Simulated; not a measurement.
# Effective band structure of Mg with Al on a Mg site, part 2 of 2

Wanted: the spectral function A(k,E) of Mg with Al on a Mg site along the parent's path.

DFT, r2SCAN, plane-wave PAW, default files, scalar-relativistic.

So far. Step 2 (The host crystal): At the Fermi level the DOS is 0.65 states/eV a cell.

### Step 4. Effective bands (continued)

Maxima picked by a test of local sharpness, so broad peaks and shoulders can be missing; peaks within 0.45 eV of a curve's cut are left out. Valence peaks, by row:

```tsv
photon energy (eV)	binding energy (eV)	height (% of the maximum within 13 eV)	main shell	its share (%)
21.2	6.9	46.17	Mg 3s	71.77
21.2	3.3	99.54	Mg 3s	90.03
21.2	2.3	100	Mg 3s	88.45
21.2	1.3	83.66	Mg 3s	83.45
21.2	0.35	62.51	Mg 3s	80.55
100	6.9	38.6	Mg 3s	62.2
100	3.3	90.13	Mg 3s	72.05
100	2.25	100	Mg 3s	63.75
100	1.25	99.2	Mg 3s	50.7
100	0.35	77.26	Mg 3s	47.22
400	6.9	46.12	Mg 3s	63.09
400	3.3	96.56	Mg 3s	81.5
400	2.3	100	Mg 3s	77.68
400	1.3	88.47	Mg 3s	69.3
400	0.35	66.72	Mg 3s	66.27
1487	6.9	52.05	Mg 3s	62.3
1487	3.35	100	Mg 3s	87.72
1487	2.35	98.85	Mg 3s	87.67
1487	1.3	80.07	Mg 3s	85.33
1487	0.35	58.91	Mg 3s	83.64
5415	6.9	54.07	Mg 3s	60.92
5415	3.35	100	Mg 3s	89.12
5415	2.35	97.47	Mg 3s	90.34
5415	1.3	76.71	Mg 3s	90.48
5415	0.35	56.07	Mg 3s	89.28
```

Shapes are the site's partial DOS without matrix elements, which overweights lines from ligand s bands. Intensity against emission energy less the core level's binding energy, zero at the Fermi level; read off at these points; values in % of the unpolarised maximum:

```tsv
emission energy less the core level's binding energy (eV)	Mg L2,3	Al K-beta	Al K-beta, E along x	Al K-beta, E along y	Al K-beta, E along z	Al L2,3
-9.00	2.25	1.64	1.63	1.63	1.64	3.70
-8.50	3.61	2.10	2.09	2.09	2.10	6.42
-8.00	7.61	2.86	2.85	2.85	2.87	14.7
-7.50	21.4	4.26	4.25	4.24	4.28	46.4
-7.00	36.4	6.81	6.79	6.79	6.86	97.8
-6.50	36.4	12.4	12.3	12.5	12.4	62.3
-6.00	58.7	21.4	21.3	21.3	21.5	59.0
-5.50	68.0	28.6	28.6	28.1	29.1	64.4
-5.00	76.8	36.9	36.8	36.6	37.2	55.9
-4.50	86.1	48.9	48.6	49.9	48.3	48.3
-4.00	89.6	60.3	60.4	60.8	59.6	46.8
-3.50	97.1	71.8	71.9	71.4	72.1	45.1
-3.38	99.7	74.5	74.3	73.5	75.6	45.0
-3.00	92.2	80.0	79.3	79.8	80.8	39.2
-2.50	96.3	92.2	91.9	90.9	93.6	37.1
-2.28	99.1	98.1	97.1	95.7	101	36.8
-2.08	93.0	100.0	97.7	97.9	104	33.1
-2.00	88.3	99.8	97.3	98.1	104	31.0
-1.50	74.4	98.8	101	96.9	98.0	24.0
-1.38	77.3	98.7	102	97.5	96.3	25.0
-1.00	65.6	85.2	87.3	87.6	80.5	25.4
-0.50	53.5	61.3	62.1	62.3	59.0	23.8
0.00	32.7	33.5	32.7	34.2	31.2	11.1
0.50	1.80	10.4	10.3	10.5	9.90	1.01
1.00	1.24	5.47	5.46	5.51	5.30	0.743
```

Sums over each group's atoms; left-over states aren't shared out by site. Site centres, by row:

```tsv
group	element	shell	occupied states	centre of occupied part (eV)	centre up to the window's top (eV)
Mg1	Mg	3s	5.272	-3.584	-2.34
Mg3	Mg	3s	2.646	-3.594	-2.363
Mg7	Mg	3s	2.819	-3.564	-2.523
Mg9	Mg	3s	2.639	-3.57	-2.348
Mg10	Mg	3s	2.658	-3.56	-2.358
Al11	Al	3s	1.694	-4.835	-4.163
Al11	Al	3p	3.594	-2.641	-1.463
Mg12	Mg	3s	1.388	-3.587	-2.488
Mg15	Mg	3s	2.666	-3.523	-2.34
```

The spectra weight each projected shell by its atomic cross section (Dirac–Hartree–Slater) and angular factor, for linear light with the analyser at 10° from the polarisation. Broadening, on top of any smearing of the DOS itself: a Gaussian of 0.35 eV and a Lorentzian of 0.1 eV plus 0.08 times the binding energy (full widths), Fermi edge at 77 K. Curves are cut 10 eV under the photon energy, above any shell that the free atom's threshold puts out of reach, or at the lower edge of the window: 9.4 eV at 21.2 eV, 9.4 eV at 100 eV, 9.4 eV at 400 eV, 9.4 eV at 1486.7 eV and 9.4 eV at 5414.7 eV. A star in tables and legends marks shells that hold the states left over by the projection (23.1 % of the filled ones), a stand-in for orbitals that the files don't project on. Dipole terms alone, which is rough above 3 keV; no background, satellites or final-state effects.

How the area divides among the shells (%):

```tsv
shell	21.2 eV	100 eV	400 eV	1486.7 eV	5414.7 eV
Mg 3s	85.7	65.0	75.9	83.0	84.5
Mg 3p*	3.0	11.6	5.3	1.4	0.3
Al 3s	9.0	9.9	11.6	13.5	14.6
Al 3p	2.3	13.5	7.2	2.1	0.5
```

Cross sections used, in Mb an electron:

```tsv
shell	21.2 eV	100 eV	400 eV	1486.7 eV	5414.7 eV
Mg 3s	0.12	0.029	0.0030	1.8e-4	6.3e-6
Mg 3p*	0.039	0.016	6.8e-4	1.3e-5	1.3e-7
Al 3s	0.15	0.053	0.0054	3.5e-4	1.3e-5
Al 3p	0.070	0.040	0.0019	4.0e-5	4.4e-7
```

States with weight above 0.08 nearest the zero at Γ of the zone, within the window kept, -7.7 to 3.9 eV (levels that the program groups as degenerate share a row):

```tsv
E (eV)	weight, total
-7.65	0.95
-2.04	0.98
-1.36	0.96
```

States with weight above 0.08 nearest the zero at M of the zone, within the window kept, -7.7 to 3.9 eV (levels that the program groups as degenerate share a row):

```tsv
E (eV)	weight, total
-2.65	0.46
-2.59	0.49
-2.43	0.49
-2.25	0.50
2.38	0.43
2.71	0.26
2.81	0.27
3.01	0.49
3.03	0.47
3.37	0.44
```

States with weight above 0.08 nearest the zero at K of the zone, within the window kept, -7.7 to 3.9 eV (levels that the program groups as degenerate share a row):

```tsv
E (eV)	weight, total
-1.05	0.29
-0.93	0.83
-0.81	0.80
-0.70	0.83
-0.07	0.15
```

States with weight above 0.08 nearest the zero at A of the zone, within the window kept, -7.7 to 3.9 eV (levels that the program groups as degenerate share a row):

```tsv
E (eV)	weight, total
-6.64	0.64
-5.95	1.00
-5.45	0.34
```

The largest force component on a free atom is 0.016 eV/Å, so the atoms are at rest for these settings too. At the Fermi level the DOS is 6.06 states/eV a cell.

### Step 5. Outcome

```yaml
least_gap_of_the_main_run_on_its_meshes_and_path: under 0.05 eV or none
weight_of_the_stored_levels_near_the_edges_6_ev_each_way_at_most_held_by_levels_of_under_half_a_state: 31 %, in 7.3 levels a point
strongest_listed_peak_within_13_ev_of_the_zero_at_1486p7_ev: 3.4 eV binding, mostly Mg 3s
strongest_listed_peak_within_13_ev_of_the_zero_at_21p2_ev: 2.3 eV binding, mostly Mg 3s
```

**Reading.** In Mg with Al on a Mg site, 51 % of the unfolded weight of the stored levels near the edges (6 eV each way at most) lies in levels of weight 0.8 or more, which follow one band of the small cell, and 31 % in levels under 0.5; close or degenerate levels can share a band's weight without a visible splitting, and the cell has no clear gap on its mesh. At 21.2 eV the valence spectrum has its highest listed peaks within 8.95 eV at 0.3 eV (Mg 3s), 1.3 eV (Mg 3s), 2.3 eV (Mg 3s), 3.3 eV (Mg 3s) and 6.9 eV (Mg 3s). At 1486.7 eV the valence spectrum has its highest listed peaks within 8.95 eV at 0.3 eV (Mg 3s), 1.3 eV (Mg 3s), 2.4 eV (Mg 3s), 3.4 eV (Mg 3s) and 6.9 eV (Mg 3s). The shell named is the one with most of the intensity, cross sections included, not always the one with most states there. Point labels of the unfolded spectra are those of the small cell's ideal zone; band tables of other cells use their own zones, and a strained cell shifts the points a little. One cell of 16 atoms and one direction of each star were sampled; over many such cells the split levels would merge into broadened bands.

What the underlying runs cost (r2SCAN, cutoff 500 eV), all on 4 threads of Intel Xeon Platinum 8488C (Sapphire Rapids), shared host:

| run | formula | atoms | k-mesh | dense mesh | wall time |
| --- | --- | --- | --- | --- | --- |
| SCF, bands and DOS | Mg | 2 | 18×18×8 | 18×18×12 | 7.1 s |
| relaxation of atoms | Mg15Al | 16 | 6×6×6 | – | 69 s |
| SCF, states at listed k-points and DOS | Mg15Al | 16 | 6×6×6 | – | 87 s |

[Logs are printed without paths, hosts, clocks, repeated set-up lines and the standing remarks that a program may print on its own settings, such as how far it seeks lower states.]

[Hosts, paths, dates, database ids (printed as entryN), source tags and the programs' standing remarks are cut or masked in the printed files.]

[Maps of the electrostatic potential energy from the program leave out the sawtooth potential of an applied field or a dipole correction, so their vacuum need not be flat; work functions include it.]
